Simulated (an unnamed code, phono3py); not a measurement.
# Scattering channels in RbCl (Fm-3m), one at a time, part 4 of 5

Aim: with force constants in hand, see how mesh, solver, isotopes and boundaries change the conductivity of RbCl.

Measurements to reproduce:
- thermal conductivity 2.8 W/m/K near room temperature (given in “Combining the AFLOW GIBBS and Elastic Libraries to efficiently and robustly screen thermo-mechanical properties of solids”, 2017, arXiv:1611.05714)

phono3py 4.10.0; DFT LDA, scalar-relativistic, plane waves, PAW; phono3py on the unnamed code's force constants.

So far, κ at 300 K (W/m/K): step 2 (relaxation-time solution) 4.96; step 16 (solver LBTE) 5.10; step 17 (solver RTA with coherences (SMM19)) 5.02; step 18 (delta function Gaussian, sigma 0.03 THz) 4.98; step 19 (delta function Gaussian, sigma 1 THz) 5.44.

The database entry behind the starting cell differs from later determinations by our own check (about 0.5 % short), so it need not match the best structure at ambient conditions.

## 20. Two-phonon phase space, third order supercell 3×3×3, supercell 6×6×6

The two-phonon density of states counts the channels open to a mode, without matrix elements.

phono3py.yaml reads:

```yaml
phono3py:
  version: "4.10.0"
  frequency_unit_conversion_factor: 15.633302
  symmetry_tolerance: 1.00000e-05

physical_unit:
  atomic_mass: "AMU"
  length: "angstrom"

space_group:
  type: "Fm-3m"
  number: 225
  Hall_symbol: "-F 4 2 3"

primitive_matrix:
- [  1.000000000000000,  0.000000000000000,  0.000000000000000 ]
- [  0.000000000000000,  1.000000000000000,  0.000000000000000 ]
- [  0.000000000000000,  0.000000000000000,  1.000000000000000 ]

supercell_matrix:
- [   3,   0,   0 ]
- [   0,   3,   0 ]
- [   0,   0,   3 ]

# [primitive_cell block left out]
unit_cell:
  lattice:
  - [     0.000000000000000,     3.188540650900000,     3.188540650900000 ] # a
  - [     3.188540650900000,     0.000000000000000,     3.188540650900000 ] # b
  - [     3.188540650900000,     3.188540650900000,     0.000000000000000 ] # c
  points:
  - symbol: Rb # 1
    coordinates: [  0.000000000000000,  0.000000000000000,  0.000000000000000 ]
    mass: 85.467800
    reduced_to: 1
  - symbol: Cl # 2
    coordinates: [  0.500000000000000,  0.500000000000000,  0.500000000000000 ]
    mass: 35.450000
    reduced_to: 2

# [supercell block left out]
phonon_supercell_matrix:
- [   6,   0,   0 ]
- [   0,   6,   0 ]
- [   0,   0,   6 ]

# [phonon_primitive_cell block left out]
# [phonon_supercell block left out]
nac:
  born_effective_charge:
  - # 1 (Rb)
    - [  1.157822255154862,  0.000000000000000,  0.000000000000000 ]
    - [  0.000000000000000,  1.157822255154862,  0.000000000000000 ]
    - [  0.000000000000000,  0.000000000000000,  1.157822255154862 ]
  - # 2 (Cl)
    - [ -1.157822255154862,  0.000000000000000,  0.000000000000000 ]
    - [  0.000000000000000, -1.157822255154862,  0.000000000000000 ]
    - [  0.000000000000000,  0.000000000000000, -1.157822255154862 ]
  dielectric_constant:
    - [  2.518556897856578,  0.000000000000000,  0.000000000000000 ]
    - [  0.000000000000000,  2.518556897856579,  0.000000000000000 ]
    - [  0.000000000000000,  0.000000000000000,  2.518556897856579 ]
  unit_conversion_factor: 14.399645
```

The run is started by

```bash
$ phono3py phono3py.yaml --mesh 19 19 19 --jdos --gp 0 --num-freq-points 80
```

The log of the run:

```text
[banner, memory and clock lines left out]
Rust backend (phonors) using rayon (16 threads).
Running in phono3py.load mode.
Spglib version 2.8.0
----------------------------- General settings -----------------------------
Run mode: jdos
HDF5 data compression filter: gzip
Crystal structure was read from "phono3py.yaml".
Supercell (dim): [3 3 3]
Phonon supercell (dim-fc2): [6 6 6]
Primitive matrix:
  [1. 0. 0.]
  [0. 1. 0.]
  [0. 0. 1.]
Spacegroup: Fm-3m (225)
Use -v option to watch primitive cell, unit cell, and supercell structures.
NAC parameters were read from "phono3py.yaml".
fc3 was read from "fc3.hdf5".
fc2 was read from "fc2.hdf5".
----------------------------- Force constants ------------------------------
Max drift of fc3: -0.00000000 (yyy) -0.00000000 (yyy) -0.00000000 (yyy)
Max drift of fc2: -0.00000000 (zz) -0.00000000 (zz)
--------------------------- Calculation settings ---------------------------
Non-analytical term correction (NAC): True
NAC unit conversion factor:  14.39964
BZ integration: Tetrahedron-method
Cutoff frequency: 0.01
Number of frequency sampling points: 80
Mesh sampling: [ 19 19 19 ]
Generating grid system ... [ 19 19 19 ]
  PRB 50, 13035(R) (1994), PRB 55, 10355 (1997)
  G-cutoff distance: 1.03, Number of G-points: 307, Lambda: 0.17
--------------------------------- Joint DOS ---------------------------------
Running harmonic phonon calculations...
======================= Grid point 0 (1/1) =======================
q-point: ( 0.00  0.00  0.00)
Number of triplets: 220
Frequency
  -0.000
  -0.000
   0.000
   3.951
   3.951
   3.951
Tetrahedron method is used.
Calculations at 80 frequency points are divided into 8 batches.
1/8: [ 1  2  3  4  5  6  7  8  9 10]
2/8: [11 12 13 14 15 16 17 18 19 20]
3/8: [21 22 23 24 25 26 27 28 29 30]
4/8: [31 32 33 34 35 36 37 38 39 40]
5/8: [41 42 43 44 45 46 47 48 49 50]
6/8: [51 52 53 54 55 56 57 58 59 60]
7/8: [61 62 63 64 65 66 67 68 69 70]
8/8: [71 72 73 74 75 76 77 78 79 80]
JDOS is written into "jdos-m191919-g0.dat".
```

It took 2.8 s on 16 threads of Arm Neoverse V2, shared host; peak memory 0.22 GiB.

The joint density of states at Gamma by frequency; read off at these points:

| frequency (THz) | absorption class (1/THz) | decay class (1/THz) |
| --- | --- | --- |
| 0.00 | 0 | 0 |
| 0.14 | 16.0 | 0.00101 |
| 0.42 | 9.54 | 0.00907 |
| 0.70 | 11.6 | 0.0433 |
| 1.11 | 7.97 | 0.136 |
| 1.53 | 10.3 | 0.284 |
| 1.67 | 11.3 | 0.349 |
| 1.95 | 8.76 | 0.517 |
| 2.23 | 10.5 | 0.778 |
| 2.64 | 6.96 | 1.25 |
| 3.06 | 3 | 1.56 |
| 3.48 | 1.20 | 2.35 |
| 3.76 | 0.669 | 4.16 |
| 4.18 | 0.406 | 4.25 |
| 4.59 | 0.228 | 3.68 |
| 4.87 | 0.130 | 4.42 |
| 5.29 | 0 | 6.81 |
| 5.71 | 0 | 9.81 |
| 6.12 | 0 | 10.8 |
| 6.40 | 0 | 9.31 |
| 6.82 | 0 | 6.73 |
| 7.24 | 0 | 3.39 |
| 7.52 | 0 | 3.93 |
| 7.93 | 0 | 7.20 |
| 8.35 | 0 | 6.14 |
| 8.77 | 0 | 1.92 |
| 9.05 | 0 | 1.33 |
| 9.46 | 0 | 0.245 |
| 9.88 | 0 | 0.167 |
| 10.30 | 0 | 0.117 |
| 10.58 | 0 | 0.0832 |
| 10.99 | 0 | 0 |

The most distinct maxima of the joint density of states at Gamma (absorption class) lie at 0.14, 0.70 and 1.67 THz, the highest at 0.14 THz.

## 21. Without the dipole term, third order supercell 3×3×3, supercell 6×6×6

Dropping the dipole term tests how much its part of the interpolation matters for κ.

phono3py.yaml is that of step 20.

The run is started by

```bash
$ phono3py phono3py.yaml --mesh 17 17 17 --br --isotope --nonac --ts 100 300
```

The log of the run:

```text
Rust backend (phonors) using rayon (16 threads).
Running in phono3py.load mode.
Spglib version 2.8.0
----------------------------- General settings -----------------------------
Run mode: conductivity-RTA
HDF5 data compression filter: gzip
Crystal structure was read from "phono3py.yaml".
Supercell (dim): [3 3 3]
Phonon supercell (dim-fc2): [6 6 6]
Primitive matrix:
  [1. 0. 0.]
  [0. 1. 0.]
  [0. 0. 1.]
Spacegroup: Fm-3m (225)
Use -v option to watch primitive cell, unit cell, and supercell structures.
fc3 was read from "fc3.hdf5".
fc2 was read from "fc2.hdf5".
----------------------------- Force constants ------------------------------
Max drift of fc3: -0.00000000 (yyy) -0.00000000 (yyy) -0.00000000 (yyy)
Max drift of fc2: -0.00000000 (zz) -0.00000000 (zz)
--------------------------- Calculation settings ---------------------------
BZ integration: Tetrahedron-method
Temperature:  100.0  300.0
Cutoff frequency: 0.01
Mesh sampling: [ 17 17 17 ]
Generating grid system ... [ 17 17 17 ]
fc3-r2q-transformation over three atoms: True
--------------------------- Phonon calculations ----------------------------
Running harmonic phonon calculations...
-------------------- Lattice thermal conductivity (RTA) --------------------
Running heat capacity calculations...
Running velocity calculations...
Running isotope scattering calculations with tetrahedron method...
======================= Grid point 0 (1/165) =======================
q-point: ( 0.00  0.00  0.00)
Boundary mean free path (millimeter): 1000.000
Mass variance parameters: 1.10e-04 5.83e-04
Number of triplets: 165
Frequency     group velocity (x, y, z)     |gv|
  -0.000   (   0.000    0.000    0.000)    0.000
  -0.000   (   0.000    0.000    0.000)    0.000
  -0.000   (   0.000    0.000    0.000)    0.000
   3.951   (   0.000    0.000    0.000)    0.000
   3.951   (   0.000    0.000    0.000)    0.000
   3.951   (   0.000    0.000    0.000)    0.000
======================= Grid point 1 (2/165) =======================
q-point: ( 0.06  0.00  0.00)
Boundary mean free path (millimeter): 1000.000
Mass variance parameters: 1.10e-04 5.83e-04
Number of triplets: 489
Frequency     group velocity (x, y, z)     |gv|
   0.381   ( -13.602   13.602   13.602)   23.560
   0.381   ( -13.602   13.602   13.602)   23.560
   0.482   ( -17.359   17.359   17.359)   30.066
   3.948   (   0.283   -0.283   -0.283)    0.491
   3.948   (   0.283   -0.283   -0.283)    0.491
   4.295   ( -21.937   21.937   21.937)   37.996
[162 grid points left out]
======================= Grid point 1322 (165/165) =======================
q-point: ( 0.71  0.47  0.24)
Boundary mean free path (millimeter): 1000.000
Mass variance parameters: 1.10e-04 5.83e-04
Number of triplets: 1305
Frequency     group velocity (x, y, z)     |gv|
   1.734   (   0.000   10.570    1.157)   10.633
   1.870   (  -0.000  -10.481   -6.602)   12.387
   2.507   (   0.000    4.886   -1.293)    5.054
   3.863   (   0.000   -1.391    0.865)    1.638
   4.123   (  -0.000    1.682    0.402)    1.730
   4.141   (   0.000   -1.508   -0.179)    1.519
=================== End of collection of collisions ===================
----------- Thermal conductivity (W/m-k) with tetrahedron method -----------
#  T(K)        xx         yy         zz         yz         xz         xy
  100.0      15.882     15.882     15.882      0.000     -0.000     -0.000
  300.0       4.986      4.986      4.986      0.000     -0.000     -0.000

Thermal conductivity related properties were written into
"kappa-m171717.hdf5".
Summary of calculation was written in "phono3py.yaml".
```

It took 10 s on 16 threads; peak memory 0.22 GiB.

This step gave:

| Property | Result |
| --- | --- |
| κ at 300 K | 4.986 W/m/K |
| κ xx, yy, zz at 300 K | 4.986, 4.986, 4.986 W/m/K |

W/m/K. Kappa, by row:

| T (K) | xx | yy | zz | yz | xz | xy |
| --- | --- | --- | --- | --- | --- | --- |
| 100 | 15.88 | 15.88 | 15.88 | 0 | 0 | 0 |
| 300 | 4.986 | 4.986 | 4.986 | 0 | 0 | 0 |

κ at 300 K goes from 4.96 to 4.99 W/(m K). Only the interpolation between the solved wavevectors changes, and the fewer these are, the more it matters.

## 22. A changed mass, third order supercell 3×3×3, supercell 6×6×6

Changing one mass at fixed force constants separates the effect of mass from that of bonding.

phono3py.yaml is that of step 21.

The run is started by

```bash
$ phono3py phono3py.yaml --mesh 17 17 17 --br --mass 42.734 35.450 --ts 100 300
```

The log of the run:

```text
[banner, memory and clock lines left out]
Rust backend (phonors) using rayon (16 threads).
Running in phono3py.load mode.
Spglib version 2.8.0
----------------------------- General settings -----------------------------
Run mode: conductivity-RTA
HDF5 data compression filter: gzip
Crystal structure was read from "phono3py.yaml".
Supercell (dim): [3 3 3]
Phonon supercell (dim-fc2): [6 6 6]
Primitive matrix:
  [1. 0. 0.]
  [0. 1. 0.]
  [0. 0. 1.]
Spacegroup: Fm-3m (225)
Use -v option to watch primitive cell, unit cell, and supercell structures.
NAC parameters were read from "phono3py.yaml".
fc3 was read from "fc3.hdf5".
fc2 was read from "fc2.hdf5".
----------------------------- Force constants ------------------------------
Max drift of fc3: -0.00000000 (yyy) -0.00000000 (yyy) -0.00000000 (yyy)
Max drift of fc2: -0.00000000 (zz) -0.00000000 (zz)
--------------------------- Calculation settings ---------------------------
Non-analytical term correction (NAC): True
NAC unit conversion factor:  14.39964
BZ integration: Tetrahedron-method
Temperature:  100.0  300.0
Cutoff frequency: 0.01
Mesh sampling: [ 17 17 17 ]
Generating grid system ... [ 17 17 17 ]
fc3-r2q-transformation over three atoms: True
--------------------------- Phonon calculations ----------------------------
  PRB 50, 13035(R) (1994), PRB 55, 10355 (1997)
  G-cutoff distance: 1.03, Number of G-points: 307, Lambda: 0.17
Running harmonic phonon calculations...
-------------------- Lattice thermal conductivity (RTA) --------------------
Running heat capacity calculations...
Running velocity calculations...
======================= Grid point 0 (1/165) =======================
q-point: ( 0.00  0.00  0.00)
Boundary mean free path (millimeter): 1000.000
Number of triplets: 165
Frequency     group velocity (x, y, z)     |gv|
  -0.000   (   0.000    0.000    0.000)    0.000
  -0.000   (   0.000    0.000    0.000)    0.000
   0.000   (   0.000    0.000    0.000)    0.000
   4.493   (   0.000    0.000    0.000)    0.000
   4.493   (   0.000    0.000    0.000)    0.000
   4.493   (   0.000    0.000    0.000)    0.000
======================= Grid point 1 (2/165) =======================
q-point: ( 0.06  0.00  0.00)
Boundary mean free path (millimeter): 1000.000
Number of triplets: 489
Frequency     group velocity (x, y, z)     |gv|
   0.470   ( -16.894   16.894   16.894)   29.260
   0.470   ( -16.894   16.894   16.894)   29.260
   0.601   ( -21.647   21.647   21.647)   37.494
   4.479   (   0.999   -0.999   -0.999)    1.731
   4.479   (   0.999   -0.999   -0.999)    1.731
   6.215   (   1.729   -1.729   -1.729)    2.995
[162 grid points left out]
======================= Grid point 1322 (165/165) =======================
q-point: ( 0.71  0.47  0.24)
Boundary mean free path (millimeter): 1000.000
Number of triplets: 1305
Frequency     group velocity (x, y, z)     |gv|
   2.196   (  -0.000   13.105    1.470)   13.187
   2.357   (   0.000  -12.123   -8.025)   14.538
   3.495   (  -0.000   19.304   -0.021)   19.304
   3.899   (   0.000  -15.442   -1.737)   15.540
   4.681   (   0.000    1.432    0.248)    1.453
   4.684   (  -0.000   -1.262    2.479)    2.782
=================== End of collection of collisions ===================
----------- Thermal conductivity (W/m-k) with tetrahedron method -----------
#  T(K)        xx         yy         zz         yz         xz         xy
  100.0      25.420     25.420     25.420      0.000      0.000     -0.000
  300.0       8.226      8.226      8.226      0.000      0.000     -0.000

Thermal conductivity related properties were written into
"kappa-m171717.hdf5".
Summary of calculation was written in "phono3py.yaml".
```

It took 8.9 s on 16 threads; peak memory 0.22 GiB.

Numbers from this step:

```yaml
kappa_at_300_k: 8.226 W/m/K
kappa_xx_yy_zz_at_300_k: 8.226, 8.226, 8.226 W/m/K
```

W/m/K. Kappa, by row:

| T (K) | xx | yy | zz | yz | xz | xy |
| --- | --- | --- | --- | --- | --- | --- |
| 100 | 25.42 | 25.42 | 25.42 | 0 | 0 | 0 |
| 300 | 8.226 | 8.226 | 8.226 | 0 | 0 | 0 |

Without isotope scattering in either run, κ at 300 K goes from 5.03 to 8.23 W/(m K).

## 23. Mass disorder, third order supercell 3×3×3, supercell 6×6×6

A typed mass variance takes the place of the natural one on the sites of one element, as a model of more or less disorder.

phono3py.yaml is that of step 22.

The run is started by

```bash
$ phono3py phono3py.yaml --mesh 17 17 17 --br --isotope --mv 0.0001097 0.003 --ts 100 150 200 300 400 500
```

The log of the run:

```text
[banner, memory and clock lines left out]
Rust backend (phonors) using rayon (16 threads).
Running in phono3py.load mode.
Spglib version 2.8.0
----------------------------- General settings -----------------------------
Run mode: conductivity-RTA
HDF5 data compression filter: gzip
Crystal structure was read from "phono3py.yaml".
Supercell (dim): [3 3 3]
Phonon supercell (dim-fc2): [6 6 6]
Primitive matrix:
  [1. 0. 0.]
  [0. 1. 0.]
  [0. 0. 1.]
Spacegroup: Fm-3m (225)
Use -v option to watch primitive cell, unit cell, and supercell structures.
NAC parameters were read from "phono3py.yaml".
fc3 was read from "fc3.hdf5".
fc2 was read from "fc2.hdf5".
----------------------------- Force constants ------------------------------
Max drift of fc3: -0.00000000 (yyy) -0.00000000 (yyy) -0.00000000 (yyy)
Max drift of fc2: -0.00000000 (zz) -0.00000000 (zz)
--------------------------- Calculation settings ---------------------------
Non-analytical term correction (NAC): True
NAC unit conversion factor:  14.39964
BZ integration: Tetrahedron-method
Temperature:  100.0  150.0  200.0  300.0  400.0 ... 500.0
Cutoff frequency: 0.01
Mesh sampling: [ 17 17 17 ]
Generating grid system ... [ 17 17 17 ]
fc3-r2q-transformation over three atoms: True
--------------------------- Phonon calculations ----------------------------
  PRB 50, 13035(R) (1994), PRB 55, 10355 (1997)
  G-cutoff distance: 1.03, Number of G-points: 307, Lambda: 0.17
Running harmonic phonon calculations...
-------------------- Lattice thermal conductivity (RTA) --------------------
Running heat capacity calculations...
Running velocity calculations...
Running isotope scattering calculations with tetrahedron method...
======================= Grid point 0 (1/165) =======================
q-point: ( 0.00  0.00  0.00)
Boundary mean free path (millimeter): 1000.000
Mass variance parameters: 1.10e-04 3.00e-03
Number of triplets: 165
Frequency     group velocity (x, y, z)     |gv|
  -0.000   (   0.000    0.000    0.000)    0.000
  -0.000   (   0.000    0.000    0.000)    0.000
   0.000   (   0.000    0.000    0.000)    0.000
   3.951   (   0.000    0.000    0.000)    0.000
   3.951   (   0.000    0.000    0.000)    0.000
   3.951   (   0.000    0.000    0.000)    0.000
======================= Grid point 1 (2/165) =======================
q-point: ( 0.06  0.00  0.00)
Boundary mean free path (millimeter): 1000.000
Mass variance parameters: 1.10e-04 3.00e-03
Number of triplets: 489
Frequency     group velocity (x, y, z)     |gv|
   0.377   ( -13.537   13.537   13.537)   23.447
   0.377   ( -13.537   13.537   13.537)   23.447
   0.484   ( -17.396   17.396   17.396)   30.131
   3.943   (   0.551   -0.551   -0.551)    0.954
   3.943   (   0.551   -0.551   -0.551)    0.954
   5.466   (   1.443   -1.443   -1.443)    2.499
[162 grid points left out]
======================= Grid point 1322 (165/165) =======================
q-point: ( 0.71  0.47  0.24)
Boundary mean free path (millimeter): 1000.000
Mass variance parameters: 1.10e-04 3.00e-03
Number of triplets: 1305
Frequency     group velocity (x, y, z)     |gv|
   1.763   (  -0.000   10.382    1.185)   10.450
   1.887   (   0.000   -9.513   -5.423)   10.950
   2.501   (  -0.000    4.929   -1.491)    5.150
   3.852   (   0.000   -1.690    0.764)    1.855
   4.124   (  -0.000    1.582    0.205)    1.595
   4.140   (   0.000   -1.402   -0.224)    1.420
=================== End of collection of collisions ===================
----------- Thermal conductivity (W/m-k) with tetrahedron method -----------
#  T(K)        xx         yy         zz         yz         xz         xy
  100.0      15.209     15.209     15.209      0.000      0.000     -0.000
  150.0       9.827      9.827      9.827      0.000      0.000     -0.000
  200.0       7.312      7.312      7.312      0.000      0.000     -0.000
  300.0       4.867      4.867      4.867      0.000      0.000     -0.000
  400.0       3.657      3.657      3.657      0.000      0.000     -0.000
  500.0       2.932      2.932      2.932      0.000      0.000     -0.000

Thermal conductivity related properties were written into
"kappa-m171717.hdf5".
Summary of calculation was written in "phono3py.yaml".
```

Run time: 10 s. Hardware: 16 threads; peak memory 0.22 GiB.

This step gave:

* κ at 300 K: 4.867 W/m/K
* κ xx, yy, zz at 300 K: 4.867, 4.867, 4.867 W/m/K

W/m/K. Kappa, by row:

| T (K) | xx | yy | zz | yz | xz | xy |
| --- | --- | --- | --- | --- | --- | --- |
| 100 | 15.21 | 15.21 | 15.21 | 0 | 0 | 0 |
| 150 | 9.827 | 9.827 | 9.827 | 0 | 0 | 0 |
| 200 | 7.312 | 7.312 | 7.312 | 0 | 0 | 0 |
| 300 | 4.867 | 4.867 | 4.867 | 0 | 0 | 0 |
| 400 | 3.657 | 3.657 | 3.657 | 0 | 0 | 0 |
| 500 | 2.932 | 2.932 | 2.932 | 0 | 0 | 0 |

κ at 300 K goes from 4.96 in the base run to 4.87 W/(m K).

(Part 4 of 5 ends here.)

[Logs are printed without paths, hosts, clocks, repeated set-up lines and the standing remarks that a program may print on its own settings, such as how far it seeks lower states.]

[Hosts, paths, dates, database ids (printed as entryN), source tags and the programs' standing remarks are cut or masked in the printed files.]

[A step with changed settings may run another functional than the one named; its input shows which.]
